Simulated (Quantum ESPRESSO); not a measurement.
**BaS (Fm-3m): cell and dielectric tensors by ph.x**

Aim: the relaxed cell of BaS (Fm-3m) and its electronic and static dielectric tensors, which screen a charged defect from its periodic copies.

Program: Quantum ESPRESSO 7.5. Level of theory: Quantum ESPRESSO plane-wave DFT, PBEsol, GBRV 1.5 PBEsol potentials. Results are calculated unless marked as measured.

## (1) Set-up

It takes space group Fm-3m (No. 225, cubic). The conventional cell has a = 6.451 Å, b = 6.451 Å, c = 6.451 Å, α = 90.00°, β = 90.00°, γ = 90.00°. Nearest to Ba lie 6 S at 3.23 Å. S has 6 Ba at 3.23 Å nearest. Farther neighbours and most contacts between anions are not listed.

## (2) Relaxing cell and atoms

Linear response needs a structure at rest, so cell and atoms are relaxed first, and a last SCF run takes the basis of the final cell.

pw.in reads:

```
&CONTROL
  calculation = 'vc-relax'
  prefix = 'pwscf'
  outdir = './tmp'
  pseudo_dir = './pseudo'
  tprnfor = .true.
  tstress = .true.
  disk_io = 'low'
  nstep = 70
  forc_conv_thr = 0.00019
  etot_conv_thr = 0.0001
/
&SYSTEM
  ibrav = 0
  nat = 2
  ntyp = 2
  ecutwfc = 40
  ecutrho = 324
  nbnd = 12
  occupations = 'fixed'
/
&ELECTRONS
  conv_thr = 2d-09
  electron_maxstep = 100
  mixing_beta = 0.5
/
&IONS
  ion_dynamics = 'bfgs'
/
&CELL
  press_conv_thr = 0.3
/
ATOMIC_SPECIES
Ba   137.3270 ba_pbesol_v1.uspp.F.UPF
S     32.0600 s_pbesol_v1.4.uspp.F.UPF
CELL_PARAMETERS angstrom
   0.0000000000    3.2256756000    3.2256756000
   3.2256756000    0.0000000000    3.2256756000
   3.2256756000    3.2256756000    0.0000000000
ATOMIC_POSITIONS crystal
Ba     0.0000000000    0.0000000000    0.0000000000
S      0.5000000000    0.5000000000    0.5000000000
K_POINTS automatic
7 7 7 0 0 0
```

Started as:

```sh
$ OMP_NUM_THREADS=1 mpirun -n 4 pw.x -nk 4 -in pw.in > pw.out
```

The log of the run:

```text
[shortened: banners, details of potentials and solvers, and blank lines are left out]
     Message from routine setup:
     using ibrav=0 with symmetry is DISCOURAGED, use correct ibrav instead
     K-points division:     npool     =       4
     G-vector sticks info
     bravais-lattice index     =            0
     lattice parameter (alat)  =       8.6205  a.u.
     unit-cell volume          =     452.9901 (a.u.)^3
     number of atoms/cell      =            2
     number of atomic types    =            2
     number of electrons       =        16.00
     number of Kohn-Sham states=           12
     kinetic-energy cutoff     =      40.0000  Ry
     charge density cutoff     =     324.0000  Ry
     scf convergence threshold =      2.0E-09
     mixing beta               =       0.5000
     number of iterations used =            8  plain     mixing
     energy convergence thresh.=      1.0E-04
     force convergence thresh. =      1.9E-04
     press convergence thresh. =      3.0E-01
     Exchange-correlation= SLA  PW   PSX  PSC
                           (   1   4  10   8   0   0   0)
     nstep                     =           70
     crystal axes: (cart. coord. in units of alat)
               a(1) = (   0.000000   0.707107   0.707107 )
               a(2) = (   0.707107   0.000000   0.707107 )
               a(3) = (   0.707107   0.707107   0.000000 )
     PseudoPot. # 1 for Ba read from file:
     ba_pbesol_v1.uspp.F.UPF
     Pseudo is Ultrasoft + core correction, Zval = 10.0
[...]
PseudoPot. # 2 for S  read from file:
     s_pbesol_v1.4.uspp.F.UPF
     Pseudo is Ultrasoft + core correction, Zval =  6.0
[...]
atomic species   valence    mass     pseudopotential
     Ba               10.00   137.32700     Ba( 1.00)
     S                 6.00    32.06000     S ( 1.00)
     48 Sym. Ops., with inversion, found
     site n.     atom                  positions (alat units)
         1        Ba     tau(   1) = (   0.0000000   0.0000000   0.0000000  )
         2        S      tau(   2) = (   0.7071068   0.7071068   0.7071068  )
     number of k points=    20
                       cart. coord. in units 2pi/alat
        k(    1) = (   0.0000000   0.0000000   0.0000000), wk =   0.0058309
        k(    2) = (   0.1010153   0.1010153  -0.1010153), wk =   0.0466472
[...]
Dense  grid:    44543 G-vectors     FFT dimensions: (  50,  50,  50)
     Smooth grid:    15473 G-vectors     FFT dimensions: (  36,  36,  36)
     starting charge      15.9861, renormalised to      16.0000
     Self-consistent Calculation
     iteration #  1     ecut=    40.00 Ry     beta= 0.50
     total energy              =     -94.46034102 Ry
     estimated scf accuracy    <       0.12104905 Ry
     iteration #  2     ecut=    40.00 Ry     beta= 0.50
[...]
total energy              =     -94.49398543 Ry
     estimated scf accuracy    <          5.5E-09 Ry
     iteration # 11     ecut=    40.00 Ry     beta= 0.50
[...]
k = 0.0000 0.0000 0.0000 (  1917 PWs)   bands (ev):
   -20.5537  -5.5979  -5.5979  -5.5979  -4.7764   5.4838   5.4838   5.4838
     8.8140   9.3412   9.3412   9.3413
          k = 0.1010 0.1010-0.1010 (  1934 PWs)   bands (ev):
   -20.5464  -5.9268  -5.6049  -5.6049  -4.4310   4.9847   5.2446   5.2446
     9.2738   9.6018   9.6231   9.6231
     [... the bands of further k-points are left out ...]
     highest occupied, lowest unoccupied level (ev):     5.4838    7.6500
!    total energy              =     -94.49398543 Ry
     estimated scf accuracy    <          7.9E-11 Ry
[...]
convergence has been achieved in  11 iterations
     Forces acting on atoms (cartesian axes, Ry/au):
     atom    1 type  1   force =     0.00000000    0.00000000   -0.00000000
     atom    2 type  2   force =     0.00000000    0.00000000    0.00000000
     Total force =     0.000000     Total SCF correction =     0.000000
          total   stress  (Ry/bohr**3)                   (kbar)     P=      -21.20
  -0.00014409   0.00000000   0.00000000          -21.20        0.00        0.00
   0.00000000  -0.00014409   0.00000000            0.00      -21.20        0.00
[...]
number of scf cycles    =   1
     number of bfgs steps    =   0
     enthalpy           new  =     -94.4939854350 Ry
     new trust radius        =       0.0153336701 bohr
[...]
new unit-cell volume =    448.11234 a.u.^3 (    66.40340 Ang^3 )
[...]
CELL_PARAMETERS (angstrom)
   0.000000000   3.214055965   3.214055965
   3.214055965   0.000000000   3.214055965
[...]
ATOMIC_POSITIONS (crystal)
Ba              -0.0000000000       -0.0000000000        0.0000000000
S                0.5000000000        0.5000000000        0.5000000000
[...]
Self-consistent Calculation
[...]
k = 0.0000 0.0000 0.0000 (  1917 PWs)   bands (ev):
[...]
k = 0.1019 0.1019-0.1019 (  1934 PWs)   bands (ev):
[...]
[... the bands of further k-points are left out ...]
     highest occupied, lowest unoccupied level (ev):     5.7378    7.8629
!    total energy              =     -94.49530348 Ry
[...]
convergence has been achieved in   7 iterations
     Forces acting on atoms (cartesian axes, Ry/au):
[...]
Total force =     0.000000     Total SCF correction =     0.000000
          total   stress  (Ry/bohr**3)                   (kbar)     P=      -10.50
[...]
number of scf cycles    =   3
     number of bfgs steps    =   2
     enthalpy           old  =     -94.4946210002 Ry
     enthalpy           new  =     -94.4953034827 Ry
     CASE: enthalpy          _new < enthalpy          _old
     new trust radius        =       0.0343450567 bohr
[...]
new unit-cell volume =    430.13285 a.u.^3 (    63.73911 Ang^3 )
[...]
CELL_PARAMETERS (angstrom)
[...]
ATOMIC_POSITIONS (crystal)
[...]
Self-consistent Calculation
[...]
k = 0.0000 0.0000 0.0000 (  1917 PWs)   bands (ev):
[...]
k = 0.1027 0.1027-0.1027 (  1934 PWs)   bands (ev):
[...]
[... the bands of further k-points are left out ...]
     highest occupied, lowest unoccupied level (ev):     5.9655    8.0515
!    total energy              =     -94.49567939 Ry
[...]
convergence has been achieved in   5 iterations
     Forces acting on atoms (cartesian axes, Ry/au):
[...]
Total force =     0.000000     Total SCF correction =     0.000000
          total   stress  (Ry/bohr**3)                   (kbar)     P=       -0.02
[...]
bfgs converged in   5 scf cycles and   4 bfgs steps
[...]
End of BFGS Geometry Optimization
     Final enthalpy           =     -94.4956793858 Ry
[...]
new unit-cell volume =    430.56924 a.u.^3 (    63.80378 Ang^3 )
[...]
CELL_PARAMETERS (angstrom)
[...]
ATOMIC_POSITIONS (crystal)
[...]
Self-consistent Calculation
[...]
End of self-consistent calculation
          k = 0.0000 0.0000 0.0000 (  1837 PWs)   bands (ev):
   -19.9027  -4.9431  -4.9431  -4.9431  -4.3670   5.9655   5.9655   5.9655
     9.5440   9.8326   9.8326   9.8326
          k = 0.1027 0.1027-0.1027 (  1862 PWs)   bands (ev):
   -19.8932  -5.3898  -4.9512  -4.9512  -3.9040   5.4430   5.7009   5.7009
     9.8043  10.1307  10.1307  10.3207
     [... the bands of further k-points are left out ...]
     highest occupied, lowest unoccupied level (ev):     5.9655    8.0515
!    total energy              =     -94.49561391 Ry
[...]
The total energy is the sum of the following terms:
     one-electron contribution =      -4.49567813 Ry
     hartree contribution      =       8.98082902 Ry
     xc contribution           =     -36.05211698 Ry
     ewald contribution        =     -62.92864783 Ry
     convergence has been achieved in  10 iterations
     Forces acting on atoms (cartesian axes, Ry/au):
     atom    1 type  1   force =     0.00000000   -0.00000000    0.00000000
     atom    2 type  2   force =    -0.00000000    0.00000000   -0.00000000
     Total force =     0.000000     Total SCF correction =     0.000000
          total   stress  (Ry/bohr**3)                   (kbar)     P=       -0.13
  -0.00000090  -0.00000000   0.00000000           -0.13       -0.00        0.00
  -0.00000000  -0.00000090   0.00000000           -0.00       -0.13        0.00
[...]
JOB DONE.
```

The job ended after 27 s (4 MPI ranks of Arm Neoverse V2, shared host; peak memory 0.64 GiB; 1.8 min of CPU time).

The volume goes from 67.13 to 63.80 Å³, a change of -4.9 %.

## (3) Response to a field and to displacements

After an SCF run on the relaxed cell, ph.x solves the response to a uniform field (electronic tensor, Born charges) and to each displacement at the zone centre; dynmat.x imposes the sum rule and adds the polar modes' share, which gives the static tensor.

pw.in reads:

```
&CONTROL
  calculation = 'scf'
  prefix = 'pwscf'
  outdir = './tmp'
  pseudo_dir = './pseudo'
  tprnfor = .true.
  disk_io = 'low'
/
&SYSTEM
  ibrav = 0
  nat = 2
  ntyp = 2
  ecutwfc = 40
  ecutrho = 324
  nbnd = 12
  occupations = 'fixed'
/
&ELECTRONS
  conv_thr = 2d-09
  electron_maxstep = 100
  mixing_beta = 0.5
/
ATOMIC_SPECIES
Ba   137.3270 ba_pbesol_v1.uspp.F.UPF
S     32.0600 s_pbesol_v1.4.uspp.F.UPF
CELL_PARAMETERS angstrom
   0.0000000000    3.1715541823    3.1715541823
   3.1715541823    0.0000000000    3.1715541823
   3.1715541823    3.1715541823    0.0000000000
ATOMIC_POSITIONS crystal
Ba     0.0000000000    0.0000000000    0.0000000000
S      0.5000000000    0.5000000000    0.5000000000
K_POINTS automatic
6 6 6 0 0 0
```

ph.in reads:

```
dielectric tensors
&INPUTPH
  prefix = 'pwscf'
  outdir = './tmp'
  tr2_ph = 1d-15
  epsil = .true.
  trans = .true.
  fildyn = 'dyn'
  alpha_mix(1) = 0.5
/
0.0 0.0 0.0
```

dynmat.in reads:

```
&INPUT
  fildyn = 'dyn'
  asr = 'crystal'
  lperm = .true.
/
```

Started as:

```sh
$ OMP_NUM_THREADS=1 mpirun -n 4 pw.x -nk 4 -in pw.in > pw.out
$ OMP_NUM_THREADS=1 mpirun -n 4 ph.x -nk 4 -in ph.in > ph.out
$ OMP_NUM_THREADS=1 dynmat.x -in dynmat.in > dynmat.out
```

The log of the run:

```text
[shortened: banners, details of potentials and solvers, and blank lines are left out]
[banner, memory and clock lines left out]
     ./tmp/pwscf.save/
     IMPORTANT: XC functional enforced from input :
     Exchange-correlation= PBESOL
                           (   1   4  10   8   0   0   0)
     Any further DFT definition will be discarded
     Please, verify this is what you really want
     G-vector sticks info
     Number and degeneracy of irreps per q-point
       N         xq(1)         xq(2)         xq(3)   N irreps
       1   0.000000000   0.000000000   0.000000000       2
        3   3
     Calculation of q =    0.0000000   0.0000000   0.0000000
     dielectric tensors
     bravais-lattice index     =            0
     lattice parameter (alat)  =       8.4759  a.u.
     unit-cell volume          =     430.5692 (a.u.)^3
     number of atoms/cell      =            2
     number of atomic types    =            2
     kinetic-energy cut-off    =      40.0000  Ry
     charge density cut-off    =     324.0000  Ry
     convergence threshold     =      1.0E-15
     beta                      =       0.5000
     number of iterations used =            4
     Exchange-correlation= PBESOL
                           (   1   4  10   8   0   0   0)
     crystal axes: (cart. coord. in units of alat)
               a(1) = (  0.0000  0.7071  0.7071 )
               a(2) = (  0.7071  0.0000  0.7071 )
               a(3) = (  0.7071  0.7071  0.0000 )
     Atoms inside the unit cell:
     site n.  atom      mass           positions (alat units)
        1  Ba    137.3270   tau(    1) = (    0.00000    0.00000    0.00000  )
        2  S      32.0600   tau(    2) = (    0.70711    0.70711    0.70711  )
     Computing dynamical matrix for
                    q = (   0.0000000   0.0000000   0.0000000 )
     49 Sym.Ops. (with q -> -q+G )
     G cutoff =  589.5997  (  42615 G-vectors)     FFT grid: ( 50, 50, 50)
     G cutoff =  291.1604  (  14649 G-vectors)  smooth grid: ( 36, 36, 36)
     number of k points=    16
                       cart. coord. in units 2pi/alat
        k(    1) = (   0.0000000   0.0000000   0.0000000), wk =   0.0092593
        k(    2) = (   0.1178511   0.1178511  -0.1178511), wk =   0.0740741
[...]
PseudoPot. # 1 for Ba read from file:
     ba_pbesol_v1.uspp.F.UPF
     Pseudo is Ultrasoft + core correction, Zval = 10.0
[...]
PseudoPot. # 2 for S  read from file:
     s_pbesol_v1.4.uspp.F.UPF
     Pseudo is Ultrasoft + core correction, Zval =  6.0
[...]
Mode symmetry, O_h (m-3m)  point group:
     Electric field:
     Dielectric constant
     Born effective charges as d Force / d E
     Atomic displacements:
     There are    2 irreducible representations
     Representation     1      3 modes -  To be done
     Representation     2      3 modes -  To be done
     Alpha used in Ewald sum =   2.8000
     Electric Fields Calculation
      thresh= 1.000E-02 alpha_mix =  0.500 |ddv_scf|^2 =  1.383E-07
      thresh= 3.719E-05 alpha_mix =  0.500 |ddv_scf|^2 =  4.227E-09
      thresh= 6.501E-06 alpha_mix =  0.500 |ddv_scf|^2 =  7.777E-10
      thresh= 2.789E-06 alpha_mix =  0.500 |ddv_scf|^2 =  8.230E-11
      thresh= 9.072E-07 alpha_mix =  0.500 |ddv_scf|^2 =  6.574E-13
      thresh= 8.108E-08 alpha_mix =  0.500 |ddv_scf|^2 =  2.297E-15
      thresh= 4.793E-09 alpha_mix =  0.500 |ddv_scf|^2 =  5.192E-16
     End of electric fields calculation
          Dielectric constant in cartesian axis
          (       5.049842290       0.000000000      -0.000000000 )
          (       0.000000000       5.049842290      -0.000000000 )
          (      -0.000000000      -0.000000000       5.049842290 )
          Effective charges (d Force / dE) in cartesian axis without acoustic sum rule applied (asr)
           atom    1  Ba    Mean Z*:        2.63034
      Ex  (        2.63034       -0.00000       -0.00000 )
      Ey  (       -0.00000        2.63034       -0.00000 )
      Ez  (       -0.00000       -0.00000        2.63034 )
           atom    2  S     Mean Z*:       -2.63943
      Ex  (       -2.63943       -0.00000       -0.00000 )
      Ey  (       -0.00000       -2.63943       -0.00000 )
      Ez  (       -0.00000       -0.00000       -2.63943 )
          Effective charges Sum: Mean:       -0.00908
             -0.00908       -0.00000       -0.00000
             -0.00000       -0.00908       -0.00000
[...]
Effective charges (d Force / dE) in cartesian axis with asr applied:
           atom    1  Ba    Mean Z*:        2.63488
      E*x (        2.63488       -0.00000       -0.00000 )
      E*y (       -0.00000        2.63488        0.00000 )
      E*z (       -0.00000        0.00000        2.63488 )
           atom    2  S     Mean Z*:       -2.63488
      E*x (       -2.63488        0.00000        0.00000 )
      E*y (        0.00000       -2.63488       -0.00000 )
      E*z (        0.00000       -0.00000       -2.63488 )
     Representation #   1 modes #   1   2   3
     Self-consistent Calculation
[...]
Self-consistent Calculation
      thresh= 1.000E-02 alpha_mix =  0.500 |ddv_scf|^2 =  1.339E-07
      thresh= 3.659E-05 alpha_mix =  0.500 |ddv_scf|^2 =  4.180E-09
      thresh= 6.465E-06 alpha_mix =  0.500 |ddv_scf|^2 =  6.829E-10
      thresh= 2.613E-06 alpha_mix =  0.500 |ddv_scf|^2 =  1.555E-11
      thresh= 3.943E-07 alpha_mix =  0.500 |ddv_scf|^2 =  2.379E-13
      thresh= 4.877E-08 alpha_mix =  0.500 |ddv_scf|^2 =  9.910E-16
     End of self-consistent calculation
     Convergence has been achieved
     Number of q in the star =    1
     List of q in the star:
          1   0.000000000   0.000000000   0.000000000
          Dielectric constant in cartesian axis
          (       5.049842290       0.000000000      -0.000000000 )
          (       0.000000000       5.049842290      -0.000000000 )
          (      -0.000000000      -0.000000000       5.049842290 )
          Effective charges (d Force / dE) in cartesian axis without acoustic sum rule applied (asr)
           atom    1  Ba    Mean Z*:        2.63034
      Ex  (        2.63034       -0.00000       -0.00000 )
      Ey  (       -0.00000        2.63034       -0.00000 )
      Ez  (       -0.00000       -0.00000        2.63034 )
           atom    2  S     Mean Z*:       -2.63943
      Ex  (       -2.63943       -0.00000       -0.00000 )
      Ey  (       -0.00000       -2.63943       -0.00000 )
      Ez  (       -0.00000       -0.00000       -2.63943 )
          Effective charges Sum: Mean:       -0.00908
             -0.00908       -0.00000       -0.00000
             -0.00000       -0.00908       -0.00000
[...]
Effective charges (d Force / dE) in cartesian axis with asr applied:
           atom    1  Ba    Mean Z*:        2.63488
      E*x (        2.63488       -0.00000       -0.00000 )
      E*y (       -0.00000        2.63488        0.00000 )
      E*z (       -0.00000        0.00000        2.63488 )
           atom    2  S     Mean Z*:       -2.63488
      E*x (       -2.63488        0.00000        0.00000 )
      E*y (        0.00000       -2.63488       -0.00000 )
      E*z (        0.00000       -0.00000       -2.63488 )
     Diagonalizing the dynamical matrix
     q = (    0.000000000   0.000000000   0.000000000 )
 **************************************************************************
     freq (    1) =      -0.225618 [THz] =      -7.525813 [cm-1]
     freq (    2) =      -0.225618 [THz] =      -7.525813 [cm-1]
     freq (    3) =      -0.225618 [THz] =      -7.525813 [cm-1]
     freq (    4) =       4.353741 [THz] =     145.225155 [cm-1]
     freq (    5) =       4.353741 [THz] =     145.225155 [cm-1]
     freq (    6) =       4.353741 [THz] =     145.225155 [cm-1]
 **************************************************************************
     Mode symmetry, O_h (m-3m)  point group:
     freq (   1-   3) =         -7.5  [cm-1]   --> T_1u G_15  G_4- I
     freq (   4-   6) =        145.2  [cm-1]   --> T_1u G_15  G_4- I
     INITIALIZATION:
     DIELECTRIC CONSTANT AND EFFECTIVE CHARGES:
     DYNAMICAL MATRIX:
      Additional routines
```

Elapsed: 62 s, on 4 MPI ranks; peak memory 0.57 GiB.

dynmat.x ends with

```
# mode   [cm-1]    [THz]      IR
    1      0.00    0.0000    0.0000
    2      0.00    0.0000    0.0000
    3      0.00    0.0000    0.0000
    4    145.53    4.3630    6.1624
    5    145.53    4.3630    6.1624
    6    145.53    4.3630    6.1624

Electronic dielectric permittivity tensor (relative, adimensional)
         5.049842    0.000000   -0.000000
         0.000000    5.049842   -0.000000
        -0.000000   -0.000000    5.049842

 ... with zone-center polar mode contributions
        14.775956    0.000000    0.000000
         0.000000   14.775956    0.000000
         0.000000    0.000000   14.775956
```

Electronic dielectric tensor:

```
5.05 0.00 0.00
0.00 5.05 0.00
0.00 0.00 5.05
```

Static dielectric tensor:

```
14.78  0.00  0.00
 0.00 14.78  0.00
 0.00  0.00 14.78
```

Optical modes at the zone centre without the long-range field (cm⁻¹): 146, 146, 146.

## (4) Summary of results

| Property | Result |
| --- | --- |
| electronic dielectric constant, mean | 5.05 |
| static dielectric constant, mean | 14.78 |
| lowest optical mode | 146 cm⁻¹ |
| highest optical mode without the long-range field | 146 cm⁻¹ |

What this shows: The electrons alone screen by 5.05 on average and the ions raise this to 14.78, so the ions give 66 % of the static constant. All optical modes are real, so the cell is stable against zone-centre distortions; other wavevectors weren't tested. A semilocal functional tends to give too large an electronic constant, the mesh wasn't converged for it, and all is harmonic and at 0 K.

[Logs are printed without paths, hosts, clocks, repeated set-up lines and the standing remarks that a program may print on its own settings, such as how far it seeks lower states.]

[Hosts, paths, dates, database ids (printed as entryN), source tags and the programs' standing remarks are cut or masked in the printed files.]
